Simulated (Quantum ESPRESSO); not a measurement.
# ZrO2 (Fm-3m): phonons against volume

Aim: how the vibrations of ZrO2 shift with volume, and the expansion that follows.

Method: DFT LDA, scalar-relativistic, plane waves, GBRV ultrasoft pseudopotentials, in Quantum ESPRESSO 7.5.

The database entry behind the starting cell differs from later determinations by our own check (about 0.5 % short), so it need not match the best structure at ambient conditions.

### Step 1. The starting structure

It takes space group Fm-3m (No. 225, cubic). The conventional cell has a = 5.070 Å, b = 5.070 Å, c = 5.070 Å, α = 90.00°, β = 90.00°, γ = 90.00°. Nearest to Zr lie 8 O at 2.20 Å. Nearest to O lie 4 Zr at 2.20 Å. Farther neighbours and most contacts between anions are not listed.

### Step 2. A first coarse run

Before spending time, one coarse run tells the gap and the pressure of the starting cell.

The input, probe.in:

```
&CONTROL
  calculation = 'scf'
  prefix      = 'x'
  outdir      = './tmp'
  pseudo_dir  = './pseudo'
  tprnfor     = .true.
  tstress     = .true.
  verbosity   = 'high'
/
&SYSTEM
  ibrav       = 0
  nat         = 3
  ntyp        = 2
  ecutwfc     = 45.0
  ecutrho     = 270.0
  occupations = 'smearing'
  smearing    = 'gaussian'
  degauss     = 0.01
/
&ELECTRONS
  conv_thr         = 1.0d-07
  mixing_beta      = 0.7
  electron_maxstep = 100
/
ATOMIC_SPECIES
 Zr     91.2240  Zr.upf
 O      15.9990  O.upf
CELL_PARAMETERS angstrom
     0.000000000    2.535000000    2.535000000
     2.535000000    0.000000000    2.535000000
     2.535000000    2.535000000    0.000000000
ATOMIC_POSITIONS crystal
 Zr     0.000000000   0.000000000   0.000000000
 O      0.250000000   0.250000000   0.250000000
 O      0.750000000   0.750000000   0.750000000
K_POINTS automatic
 6 6 6 0 0 0
```

Run with:

```sh
$ OMP_NUM_THREADS=1 mpirun -n 8 pw.x -nk 8 -in probe.in > probe.out
```

Output:

```text
Program PWSCF v.7.5

     This program is part of the open-source Quantum ESPRESSO suite
     for quantum simulation of materials; please cite
         "P. Giannozzi et al., J. Phys.:Condens. Matter 21 395502 (2009);
         "P. Giannozzi et al., J. Phys.:Condens. Matter 29 465901 (2017);
         "P. Giannozzi et al., J. Chem. Phys. 152 154105 (2020);
     in publications or presentations arising from this work. More details at

     Message from routine setup:
     using ibrav=0 with symmetry is DISCOURAGED, use correct ibrav instead

     G-vector sticks info
     --------------------
     sticks:   dense  smooth     PW     G-vecs:    dense   smooth      PW
     Sum         847     571    187                16457     8873    1591

     Using Slab Decomposition

     bravais-lattice index     =            0
     lattice parameter (alat)  =       6.7747  a.u.
     unit-cell volume          =     219.8672 (a.u.)^3
     number of atoms/cell      =            3
     number of atomic types    =            2
     number of electrons       =        24.00
     number of Kohn-Sham states=           16
     kinetic-energy cutoff     =      45.0000  Ry
     charge density cutoff     =     270.0000  Ry
     scf convergence threshold =      1.0E-07
     mixing beta               =       0.7000
     number of iterations used =            8  plain     mixing
     Exchange-correlation= SLA  PZ   NOGX NOGC
                           (   1   1   0   0   0   0   0)

     celldm(1)=   6.774727  celldm(2)=   0.000000  celldm(3)=   0.000000
     celldm(4)=   0.000000  celldm(5)=   0.000000  celldm(6)=   0.000000

     crystal axes: (cart. coord. in units of alat)
               a(1) = (   0.000000   0.707107   0.707107 )
               a(2) = (   0.707107   0.000000   0.707107 )
               a(3) = (   0.707107   0.707107   0.000000 )

     reciprocal axes: (cart. coord. in units 2 pi/alat)
               b(1) = ( -0.707107  0.707107  0.707107 )
               b(2) = (  0.707107 -0.707107  0.707107 )
               b(3) = (  0.707107  0.707107 -0.707107 )

     PseudoPot. # 1 for Zr read from file:
     ./pseudo/Zr.upf
     Pseudo is Ultrasoft + core correction, Zval = 12.0
     Using radial grid of  887 points,  6 beta functions with:
                l(1) =   0
                l(2) =   0
                l(3) =   1
                l(4) =   1
                l(5) =   2
                l(6) =   2
     Q(r) pseudized with  6 coefficients,  rinner =    1.200   1.200   1.200
                                                       1.200   1.200

     PseudoPot. # 2 for O  read from file:
     ./pseudo/O.upf
     Pseudo is Ultrasoft + core correction, Zval =  6.0
     Using radial grid of  737 points,  5 beta functions with:
                l(1) =   0
                l(2) =   0
                l(3) =   1
                l(4) =   1
                l(5) =   2
     Q(r) pseudized with  8 coefficients,  rinner =    0.900   0.900   0.900
                                                       0.900   0.900

     atomic species   valence    mass     pseudopotential
     Zr               12.00    91.22400     Zr( 1.00)
     O                 6.00    15.99900     O ( 1.00)

     48 Sym. Ops., with inversion, found

                                    s                        frac. trans.

      isym =  1     identity

 cryst.   s( 1) = (     1          0          0      )
                  (     0          1          0      )
                  (     0          0          1      )

 cart.    s( 1) = (  1.0000000 -0.0000000  0.0000000 )
                  ( -0.0000000  1.0000000  0.0000000 )
                  ( -0.0000000  0.0000000  1.0000000 )

      isym =  2     180 deg rotation - cart. axis [0,0,1]

 cryst.   s( 2) = (     0          1         -1      )
                  (     1          0         -1      )
                  (     0          0         -1      )

 cart.    s( 2) = ( -1.0000000  0.0000000  0.0000000 )
                  (  0.0000000 -1.0000000  0.0000000 )
                  (  0.0000000 -0.0000000  1.0000000 )

      isym =  3     180 deg rotation - cart. axis [0,1,0]

 cryst.   s( 3) = (     0         -1          1      )
                  (     0         -1          0      )
                  (     1         -1          0      )

 cart.    s( 3) = ( -1.0000000 -0.0000000 -0.0000000 )
                  (  0.0000000  1.0000000 -0.0000000 )
                  (  0.0000000  0.0000000 -1.0000000 )

      isym =  4     180 deg rotation - cart. axis [1,0,0]

 cryst.   s( 4) = (    -1          0          0      )
                  (    -1          0          1      )
                  (    -1          1          0      )

 cart.    s( 4) = (  1.0000000  0.0000000 -0.0000000 )
                  ( -0.0000000 -1.0000000 -0.0000000 )
                  ( -0.0000000 -0.0000000 -1.0000000 )

      isym =  5     180 deg rotation - cart. axis [1,1,0]

 cryst.   s( 5) = (    -1          0          1      )
[...]
cart.    s( 5) = ( -0.0000000  1.0000000 -0.0000000 )
[...]
isym =  6     180 deg rotation - cart. axis [1,-1,0]

 cryst.   s( 6) = (     0         -1          0      )
[...]
cart.    s( 6) = (  0.0000000 -1.0000000 -0.0000000 )
[...]
isym =  7      90 deg rotation - cart. axis [0,0,-1]

 cryst.   s( 7) = (     0          1          0      )
[...]
cart.    s( 7) = (  0.0000000  1.0000000  0.0000000 )
[...]
isym =  8      90 deg rotation - cart. axis [0,0,1]

 cryst.   s( 8) = (     1          0         -1      )
[...]
cart.    s( 8) = ( -0.0000000 -1.0000000  0.0000000 )
[...]
isym =  9     180 deg rotation - cart. axis [1,0,1]

 cryst.   s( 9) = (    -1          1          0      )
[...]
cart.    s( 9) = (  0.0000000  0.0000000  1.0000000 )
[...]
isym = 10     180 deg rotation - cart. axis [-1,0,1]

 cryst.   s(10) = (     0          0         -1      )
[...]
cart.    s(10) = ( -0.0000000  0.0000000 -1.0000000 )
[...]
isym = 11      90 deg rotation - cart. axis [0,1,0]

 cryst.   s(11) = (     0          0          1      )
[...]
cart.    s(11) = ( -0.0000000 -0.0000000  1.0000000 )
[...]
isym = 12      90 deg rotation - cart. axis [0,-1,0]

 cryst.   s(12) = (     1         -1          0      )
[...]
cart.    s(12) = (  0.0000000 -0.0000000 -1.0000000 )
[...]
1.0000   1.0000   1.0000   1.0000   0.0000   0.0000   0.0000   0.0000

          k =-0.3536-0.3536 0.3536 (  1104 PWs)   bands (ev):

   -35.6897 -14.3616 -13.7028 -13.7028  -4.8787  -3.5325   7.7516   7.7516
     9.4879   9.5595  10.4107  10.4107  16.0371  16.0371  18.3285  20.6894

     occupation numbers
     1.0000   1.0000   1.0000   1.0000   1.0000   1.0000   1.0000   1.0000
     1.0000   1.0000   1.0000   1.0000   0.0000   0.0000   0.0000   0.0000

          k = 0.2357 0.0000-0.0000 (  1130 PWs)   bands (ev):

[...]
occupation numbers
[...]
k = 0.3536 0.1179-0.1179 (  1115 PWs)   bands (ev):

[...]
occupation numbers
[...]
k =-0.2357-0.4714 0.4714 (  1115 PWs)   bands (ev):

[...]
occupation numbers
[...]
k =-0.1179-0.3536 0.3536 (  1126 PWs)   bands (ev):

[...]
occupation numbers
[...]
k = 0.0000-0.2357 0.2357 (  1127 PWs)   bands (ev):

[...]
occupation numbers
[...]
k = 0.4714 0.0000-0.0000 (  1118 PWs)   bands (ev):

[...]
occupation numbers
[...]
k =-0.1179-0.5893 0.5893 (  1114 PWs)   bands (ev):

[...]
occupation numbers
[...]
k =-0.0000-0.4714 0.4714 (  1125 PWs)   bands (ev):

[...]
occupation numbers
[...]
k =-0.7071 0.0000 0.0000 (  1106 PWs)   bands (ev):

[...]
occupation numbers
[...]
k =-0.2357-0.4714 0.7071 (  1124 PWs)   bands (ev):

[...]
occupation numbers
[...]
k =-0.1179-0.3536 0.5893 (  1120 PWs)   bands (ev):

   -35.6769 -14.2028 -14.0286 -13.7779  -4.2378  -3.9048   7.2704   7.6588
     9.0344   9.8302  10.9387  11.3101  16.2721  16.5687  18.4409  19.0612

     occupation numbers
     1.0000   1.0000   1.0000   1.0000   1.0000   1.0000   1.0000   1.0000
     1.0000   1.0000   1.0000   1.0000   0.0000   0.0000   0.0000   0.0000

          k =-0.7071 0.2357 0.0000 (  1126 PWs)   bands (ev):

   -35.6726 -14.2757 -13.9776 -13.8212  -4.2397  -3.8174   6.5782   7.9999
     9.2563  10.0860  10.6421  11.9285  16.2383  16.7545  18.2483  18.8843

     occupation numbers
     1.0000   1.0000   1.0000   1.0000   1.0000   1.0000   1.0000   1.0000
     1.0000   1.0000   1.0000   1.0000   0.0000   0.0000   0.0000   0.0000

     the Fermi energy is    13.6016 ev

!    total energy              =    -164.35810070 Ry
     estimated scf accuracy    <       0.00000004 Ry
     smearing contrib. (-TS)   =      -0.00000000 Ry
     internal energy E=F+TS    =    -164.35810070 Ry

     The total energy is F=E-TS. E is the sum of the following terms:
     one-electron contribution =     -23.19697348 Ry
     hartree contribution      =      26.77958561 Ry
     xc contribution           =     -32.28049494 Ry
     ewald contribution        =    -135.66021789 Ry

     convergence has been achieved in   8 iterations

     negative rho (up, down):  6.475E-02 0.000E+00

     Forces acting on atoms (cartesian axes, Ry/au):

     atom    1 type  1   force =    -0.00000000    0.00000000   -0.00000000
     atom    2 type  2   force =    -0.00000000    0.00000000    0.00000000
     atom    3 type  2   force =    -0.00000000   -0.00000000    0.00000000
     The non-local contrib.  to forces
     atom    1 type  1   force =    -0.00000000    0.00000000    0.00000000
     atom    2 type  2   force =     0.00000000    0.00000000    0.00000000
     atom    3 type  2   force =    -0.00000000   -0.00000000   -0.00000000
     The ionic contribution  to forces
     atom    1 type  1   force =     0.00000000    0.00000000    0.00000000
     atom    2 type  2   force =     0.00000000   -0.00000000    0.00000000
     atom    3 type  2   force =    -0.00000000    0.00000000    0.00000000
     The local contribution  to forces
     atom    1 type  1   force =     0.00000000    0.00000000    0.00000000
     atom    2 type  2   force =    -0.00000000   -0.00000000   -0.00000000
     atom    3 type  2   force =    -0.00000000   -0.00000000   -0.00000000
     The core correction contribution to forces
     atom    1 type  1   force =     0.00000000    0.00000000    0.00000000
     atom    2 type  2   force =    -0.00000000   -0.00000000   -0.00000000
     atom    3 type  2   force =    -0.00000000   -0.00000000   -0.00000000
     The Hubbard contrib.    to forces
     atom    1 type  1   force =     0.00000000    0.00000000    0.00000000
     atom    2 type  2   force =     0.00000000    0.00000000    0.00000000
     atom    3 type  2   force =     0.00000000    0.00000000    0.00000000
     The SCF correction term to forces
     atom    1 type  1   force =     0.00000000   -0.00000000   -0.00000000
     atom    2 type  2   force =     0.00000000    0.00000000    0.00000000
     atom    3 type  2   force =     0.00000000   -0.00000000   -0.00000000

     Total force =     0.000000     Total SCF correction =     0.000000

     Computing stress (Cartesian axis) and pressure

     negative rho (up, down):  6.475E-02 0.000E+00
          total   stress  (Ry/bohr**3)                   (kbar)     P=      -62.92
  -0.00042770  -0.00000000  -0.00000000          -62.92       -0.00       -0.00
  -0.00000000  -0.00042770  -0.00000000           -0.00      -62.92       -0.00
  -0.00000000  -0.00000000  -0.00042770           -0.00       -0.00      -62.92

     kinetic stress (kbar)  25484.57      0.00     -0.00
                               -0.00  25484.57      0.00
                                0.00      0.00  25484.57

     local   stress (kbar)  -6002.32     -0.00     -0.00
                               -0.00  -6002.32     -0.00
                               -0.00     -0.00  -6002.32

     nonloc. stress (kbar)  11017.39     -0.00      0.00
                               -0.00  11017.39      0.00
                                0.00      0.00  11017.39

     hartree stress (kbar)   5972.41      0.00      0.00
                                0.00   5972.41      0.00
                                0.00      0.00   5972.41

     exc-cor stress (kbar)  -1689.24      0.00      0.00
                                0.00  -1689.24      0.00
                                0.00      0.00  -1689.24

     corecor stress (kbar)  -4590.63     -0.00      0.00
                               -0.00  -4590.63      0.00
                                0.00      0.00  -4590.63

     ewald   stress (kbar) -30255.09      0.00     -0.00
                                0.00 -30255.09      0.00
                               -0.00      0.00 -30255.09

     hubbard stress (kbar)      0.00      0.00      0.00
                                0.00      0.00      0.00
                                0.00      0.00      0.00

     DFT-D   stress (kbar)      0.00      0.00      0.00
[...]
XDM     stress (kbar)      0.00      0.00      0.00
[...]
dft-nl  stress (kbar)      0.00      0.00      0.00
                                0.00      0.00      0.00
                                0.00      0.00      0.00

     TS-vdW  stress (kbar)      0.00      0.00      0.00
                                0.00      0.00      0.00
                                0.00      0.00      0.00

     MDB     stress (kbar)      0.00      0.00      0.00
                                0.00      0.00      0.00
                                0.00      0.00      0.00

     3D-RISM stress (kbar)      0.00      0.00      0.00
                                0.00      0.00      0.00
                                0.00      0.00      0.00

     Writing all to output data dir ./tmp/x.save/ :
     XML data file, charge density, pseudopotentials, collected wavefunctions

   JOB DONE.
```

Elapsed: 2.6 s, on 8 MPI ranks of Intel Xeon at 2.70GHz, shared host.

A gap read on the k-mesh alone can miss the band edges.

This step gave:

- volume per atom: 10.86 Å³
- pressure: -6.292 GPa
- gap on the k-mesh: 3.284 eV

The start is under -6.3 GPa at this level and looks like an insulator or semiconductor on this mesh.

(Part 1 of 8 ends here.)

[Logs are printed without paths, hosts, clocks, repeated set-up lines and the standing remarks that a program may print on its own settings, such as how far it seeks lower states.]

[Hosts, paths, dates, database ids (printed as entryN), source tags and the programs' standing remarks are cut or masked in the printed files.]

[A step with changed settings may run another functional than the one named; its input shows which.]

[Of the runs on displaced cells, only some may be shown.]
